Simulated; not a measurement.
# NbAl3 (I4/mmm): relaxation for a chemical potential

Aim: the relaxed structure and energy per atom of NbAl3 (I4/mmm), a reference for formation energies.

Main program and level: unnamed code; plane-wave PAW DFT, r2SCAN; relaxation of a reference phase for chemical potentials; PAW set soft_1.

## (1) The structure

The structure is tetragonal, space group I4/mmm (No. 139). Conventional cell: a = 3.834 Å, b = 3.834 Å, c = 8.585 Å, α = 90.00°, β = 90.00°, γ = 90.00°. Nearest to Al lie 4 Nb at 2.71 Å and 8 Al at 2.88 Å. Nearest to Al lie 8 Al at 2.71 to 2.88 Å and 4 Nb at 2.88 Å. Nearest to Nb lie 12 Al at 2.71 to 2.88 Å. Farther neighbours are not listed.

## (2) Reference phase

Lattice and positions are set free, within the symmetry that the program keeps.

r2scan/input.yaml reads:

```yaml
crystal:
  lattice:
    - [-1.9169829, 1.9169829, 4.2924504]
    - [1.9169829, -1.9169829, 4.2924504]
    - [1.9169829, 1.9169829, -4.2924504]
  atoms:
    - { symbol: Al, position: [0.5, 0.5, 0.0] }
    - { symbol: Al, position: [0.75, 0.25, 0.5] }
    - { symbol: Al, position: [0.25, 0.75, 0.5] }
    - { symbol: Nb, position: [0.0, 0.0, 0.0] }
basis:
  ecutwfc: 500
  xc_grid: 2
hamiltonian:
  xc: r2scan
  pseudopotentials: { kind: paw, paw: { folder: soft_1 } }
kpoints:
  mp_grid: { grid: [14, 14, 14] }
scf:
  occupations: { method: fermi_dirac, width: 0.05 }
  max_iter: 150
output:
  forces: true
  stress: true
relax:
  f_tol: 0.01
  max_steps: 60
  cell: {}
checkpoint:
  write: "../r2scan.run"
  compress: false
  write_wavefunctions: false
  write_every: 100000
```

The run is started by

```sh
dft run input.yaml --threads 4 --pin off --max-ram 6594MiB --backend cpu --events-out ev --progress --plain --runs-dir out
```

Numbers of over 12 decimals in the logs are rounded to 6 here.

Log:

```text
[... repeated set-up lines and file paths are left out, and long positions are rounded to six places ...]
Engine: dft, aarch64-unknown-linux-gnu
Pseudopotentials: kind: paw
Pseudopotential: Al, paw, valence charge 3, recommended cutoff 500 eV (meta_gga), soft_1/Al.paw
Pseudopotential: Nb, paw, valence charge 13, recommended cutoff 500 eV (meta_gga), soft_1/Nb.paw
Functional definition: r2SCAN
  parameter k0 = 0.174
  parameter k1 = 0.065
  parameter a1 = 4.9479
  exchange = r2scan_x(k0 = k0, k1 = k1, a1 = a1)
  correlation = r2scan_c
Crystal: 4 atoms, lattice volume = 63.096 Å³
Basis set: ecut = 500 eV, 1579 PW (Γ), exchange–correlation on 80×80×80 points (8 copies of the dense FFT grid, shifted against one another)
Bands: 15, of which v1, the nominal top of the filled ones, is band 11 counted from 1 (10 counted from 0)
Symmetry: 16 space group operations
Space group: I4/mmm (ITA 139), of the structure as read, at distance tolerance 4.0e-5 Å
k-points: 244 of 2744
Non-local potential: Al, projectors of the file, l = 0: 2, l = 1: 2, l = 2: 1
Non-local potential: Nb, projectors of the file, l = 0: 3, l = 1: 2, l = 2: 2, l = 3: 1
PAW form: soft (Blöchl's): semilocal exchange-correlation on the pseudo side does not see the compensation charge
PAW frozen core: Al, regenerated for the run's functional (the file was generated under x = pbe(κ = 0.804, μ = 0.219515), c = pbe(β = 0.066725))
PAW frozen core: Nb, regenerated for the run's functional (the file was generated under x = pbe(κ = 0.804, μ = 0.219515), c = pbe(β = 0.066725))
PAW one-centre angular grid: Al, 302 points (default); XC on 160 Gauss nodes
PAW one-centre angular grid: Nb, 590 points (default); XC on 160 Gauss nodes
Initial density: superposition of atomic densities (chi_scale 0.1, normalization cell, long waves kept (reshape's long-wave potential 0.00 eV rms))
Initial wavefunctions: pseudopotential atomic-orbital guess
Functional: x = r2scan, c = r2scan; τ floored in thin density (d = 2e-4 eV/Å³)
SCF iter   1: F=—  HF=-6187.365105 eV  |F-HF|=—  |Δ(HF+E_count)|=         —  Δρ=5.72e-2  dr2=3.13e0  dr2_τ=1.02e-1  ethr=3.10e-3  ⟨swp⟩=6.0  Hψ=21514  notcnv=0
preconditioner: auto → Kerker (q_TF=auto, 2.289 Å⁻¹)  [metal: Δε(μ)=0.010 eV  Ē_g=6.581 eV  σ=0.050 eV  W_gap=0.05  n_scr=10 (ndim 8)  ℏωp=17.5 eV  f_vac=0.000  D(μ)=0.73/eV (n_scr^D=0)]
SCF iter   2: F=—  HF=-6186.857847 eV  |F-HF|=—  |Δ(HF+E_count)|=   5.07e-1  Δρ=2.65e-2  dr2=4.27e-1  dr2_τ=6.72e-2  ethr=3.10e-3  ⟨swp⟩=2.3  Hψ=9111  notcnv=0
SCF iter   3: F=—  HF=-6186.836827 eV  |F-HF|=—  |Δ(HF+E_count)|=   2.10e-2  Δρ=1.16e-2  dr2=8.98e-2  dr2_τ=1.26e-3  ethr=1.94e-3  ⟨swp⟩=2.6  Hψ=6285  notcnv=0
SCF iter   4: F=—  HF=-6186.824369 eV  |F-HF|=—  |Δ(HF+E_count)|=   1.25e-2  Δρ=2.20e-3  dr2=4.42e-3  dr2_τ=3.28e-4  ethr=4.08e-4  ⟨swp⟩=2.6  Hψ=6131  notcnv=0
SCF iter   5: F=—  HF=-6186.823576 eV  |F-HF|=—  |Δ(HF+E_count)|=   7.92e-4  Δρ=2.72e-4  dr2=6.47e-5  dr2_τ=6.92e-6  ethr=2.01e-5  ⟨swp⟩=2.7  Hψ=6156  notcnv=0
SCF iter   6: F=—  HF=-6186.823574 eV  |F-HF|=—  |Δ(HF+E_count)|=   2.55e-6  Δρ=4.50e-5  dr2=8.56e-7  dr2_τ=6.20e-8  ethr=2.94e-7  ⟨swp⟩=2.4  Hψ=5594  notcnv=0
SCF iter   7: F=-6186.823574 eV  HF=-6186.823574 eV  |F-HF|=1.32e-8  |Δ(HF+E_count)|=   5.66e-7  Δρ=7.59e-6  dr2=3.54e-8  dr2_τ=1.81e-9  ethr=4.55e-10  ⟨swp⟩=4.1  Hψ=12548  notcnv=0
SCF 1 converged in 7 iterations: F = -6186.823574 eV  dr2 = 3.54e-8
  greatest PAW one-centre occupation: 1.000 electrons in one spin orbital (limit 2), on the Nb atom at site 3 (counted from 0), in its partial waves of l = 0
relax step   1: F+E_penalty+E_count = -6186.82357428 eV  Δ(F+E_penalty+E_count) = +0.000e0 eV  max|allowed force component| = 1.908e-17 eV/Å  Δτ_max = 0.0000 Å  P = -0.158 GPa  Ω = 63.096 Å³  (7 SCF iters, dr2 threshold 1.00e-7 eV, accepted)
[... the SCF cycles and remarks between the steps are left out from here to the last step ...]
relax step   2: F+E_penalty+E_count = -6186.82357128 eV  Δ(F+E_penalty+E_count) = +3.002e-6 eV  max|allowed force component| = 1.648e-17 eV/Å  Δτ_max = 0.0000 Å  P = +0.163 GPa  Ω = 62.942 Å³  energy of the carried Pulay correction = +2.676e-5 eV  (5 SCF iters, dr2 threshold 2.36e-7 eV, rejected (line search))
relax step   3: F+E_penalty+E_count = -6186.82365195 eV  Δ(F+E_penalty+E_count) = -7.767e-5 eV  max|allowed force component| = 1.388e-17 eV/Å  Δτ_max = 0.0000 Å  P = -0.005 GPa  Ω = 63.022 Å³  energy of the carried Pulay correction = +1.283e-5 eV  (8 SCF iters, accepted)
Initial wavefunctions: pseudopotential atomic-orbital guess (no wavefunctions were taken with the density)
iter 1 solved again at ethr=2.40e-8 eV; its pass at ethr=3.10e-3 eV (dr2=5.29e-6 eV) is discarded
SCF iter   1: F=—  HF=-6186.823640 eV  |F-HF|=—  |Δ(HF+E_count)|=         —  Δρ=2.09e-6  dr2=2.92e-10  dr2_τ=3.29e-9  ethr=2.40e-8  ⟨swp⟩=3.3  Hψ=32329  notcnv=0
eigensolver tolerance schedule: the retry pair's looser diagonalisation over-reported the residual by 18111.87 of it (diagonalisation noise at 0.16 of the residual, at the tolerance the schedule requests for it); [...]
SCF iter   2: F=—  HF=-6186.823639 eV  |F-HF|=—  |Δ(HF+E_count)|=   5.38e-7  Δρ=1.09e-6  dr2=7.60e-11  dr2_τ=1.14e-10  ethr=1.33e-12  ⟨swp⟩=2.7  Hψ=7056  notcnv=0
SCF iter   3: F=-6186.823639 eV  HF=-6186.823639 eV  |F-HF|=9.09e-13  |Δ(HF+E_count)|=  1.65e-10  Δρ=7.54e-8  dr2=1.31e-12  dr2_τ=5.53e-13  ethr=1.00e-12  ⟨swp⟩=4.0  Hψ=12638  notcnv=0
SCF 4 converged in 3 iterations: F = -6186.823639 eV  dr2 = 1.31e-12
relax step   4: F+E_penalty+E_count = -6186.82363936 eV  Δ(F+E_penalty+E_count) = +1.259e-5 eV  max|allowed force component| = 1.388e-17 eV/Å  Δτ_max = 0.0000 Å  P = -0.005 GPa  Ω = 63.022 Å³  stress off target by 6.62e-3 GPa  SCF on the basis re-selected at this cell (its energy is not comparable with the rows above)  (3 SCF iters)
basis re-selected at this cell: Δ(F+E_penalty+E_count) = +1.259e-5 eV, ΔP = -0.000 GPa vs the last step (what re-selecting the basis moved, of the pressure what is left beyond the Pulay correction that the steps carried, after the strain that the cell walked [...]
SCF converged after 3 iterations
Free energy (F): -6186.823639 eV
Harris-Foulkes:  -6186.823639 eV  (|F-HF|=9.09e-13)
Internal energy: -6186.819398 eV  (E = F + TS)
E sigma→0 (E₀):  -6186.821518 eV
Entropy (-TS):   -0.004242 eV (-1.060 meV/atom)
Fermi energy:    11.358508 eV
--- Per-component energies (eV) ---
  E_band       = -108.099257
  E_kinetic    = 443.522847
  E_local      = -1061.904332  (includes V_loc(G=0)·N_el)
  E_nonlocal   = 124.439388
  E_hartree    = 408.421370
  E_xc         = -266.221390
  E_vxc        = -318.382225  (∫ρ·V_xc dr)
  E_paw        = -4524.869702  (= ΣΔE_a)
  E_vpaw       = -130.298881  (= ΣTr[D̂ρ^β])
  E_aug_tail   = 0.000030  (compensation charges beyond the density's cutoff)
  E_vtau       = 17.681216  (kinetic-family band-sum trace: ∫τ·v_τ [+ j·A + Jᵃ·Aᵃ] dr)
  E_ewald      = -1309.834855
  E_core_change = -0.372754  (= ΣΔE_core)
  E_smearing   = -0.004242  (= −TS)
  E_closure    = 0.000000  (closes the sum)
  Σ components = -6186.823639   (vs F -6186.823639, Δ=0.00e0)
--- Forces (eV/Å), atoms counted from 1 ---
  atom   1  Al     0.00000000     0.00000000    -0.00000000
  atom   2  Al     0.00000000     0.00000000     0.00000000
  atom   3  Al    -0.00000000     0.00000000    -0.00000000
  atom   4  Nb    -0.00000000     0.00000000     0.00000000
  max |Σ_I F_I| component: 1.04e-17 eV/Å
--- Stress (GPa, compression-positive) ---
       -0.006622       0.000000      -0.000000
        0.000000      -0.006622       0.000000
       -0.000000       0.000000      -0.000608
  P = ⅓ Tr σ = -0.0046 GPa (-0.046 kbar)
--- Relaxed structure (3 steps of the walk, 2 accepted, 1 SCFs on fresh bases) ---
  F+E_penalty+E_count = -6186.82363936 eV   max|allowed force component| = 1.388e-17 eV/Å   (the final SCF, on the basis selected at the relaxed cell)
  cell:  # Å, volume = 63.0224 Å³
    - [-1.916850, 1.916850, 4.288041]
    - [1.916850, -1.916850, 4.288041]
    - [1.916850, 1.916850, -4.288041]
  atoms:
    - { symbol: Al, position: [0.5, 0.5, 0] }
    - { symbol: Al, position: [0.75, 0.250000, 0.500000] }
    - { symbol: Al, position: [0.250000, 0.75, 0.500000] }
    - { symbol: Nb, position: [0, 0, 0] }
```

Wall time 21 s (4 threads of Arm Neoverse V2, shared host); peak memory 0.59 GiB.

The steps of the relaxation:

```csv
step,energy less that of the first step (eV),largest force component (eV/Å),pressure (GPa),volume (Å³)
1,0.0000,0.0000,-0.16,63.10
2,0.0000,0.0000,0.16,62.94
3,-0.0001,0.0000,0.00,63.02
4*,-0.0001,0.0000,0.00,63.02
```

Relaxation steps marked * repeat the geometry before them on a plane-wave basis chosen anew for their cell, so energy and pressure can jump there. Relaxation step 2 was tried and not accepted.

Forces are held to the 16 operations that the run works with; a distortion that breaks them can't arise in this run.

| conventional cell, symmetrised | before | after | change |
| --- | --- | --- | --- |
| a (Å) | 3.834 | 3.834 | -0.0 % |
| b (Å) | 3.834 | 3.834 | -0.0 % |
| c (Å) | 8.585 | 8.576 | -0.1 % |
| volume (Å³/atom) | 15.77 | 15.76 | -0.1 % |

The relaxed structure:

```xyz
4
Lattice="-1.9168 1.9168 4.2880 1.9168 -1.9168 4.2880 1.9168 1.9168 -4.2880" Properties=species:S:1:pos:R:3 pbc="T T T"
Al    0.0000    0.0000    4.2880
Al    0.0000    1.9168    2.1440
Al    1.9168    0.0000    2.1440
Nb    0.0000    0.0000    0.0000
```

Numbers from this step:

```
energy per atom on the program's zero : -1546.7054 eV
```

## (3) What came out

```json
{"formation energy from Al (fcc) and Nb (bcc)": "-0.477 eV/atom", "volume per atom, start and end": "15.77 and 15.76 Å³", "cell vectors at the end, lengths": "5.073, 5.073, 5.073 Å"}
```

**Reading.** The cell shrank by 0.1 % in volume. The energy per atom is on the program's own zero and has a meaning only in differences between runs alike.

[Logs are printed without paths, hosts, clocks, repeated set-up lines and the standing remarks that a program may print on its own settings, such as how far it seeks lower states.]

[Elemental Th, Pa, Ac and Ra were run at their measured lattice, without relaxation.]

[Hosts, paths, dates, database ids (printed as entryN), source tags and the programs' standing remarks are cut or masked in the printed files.]
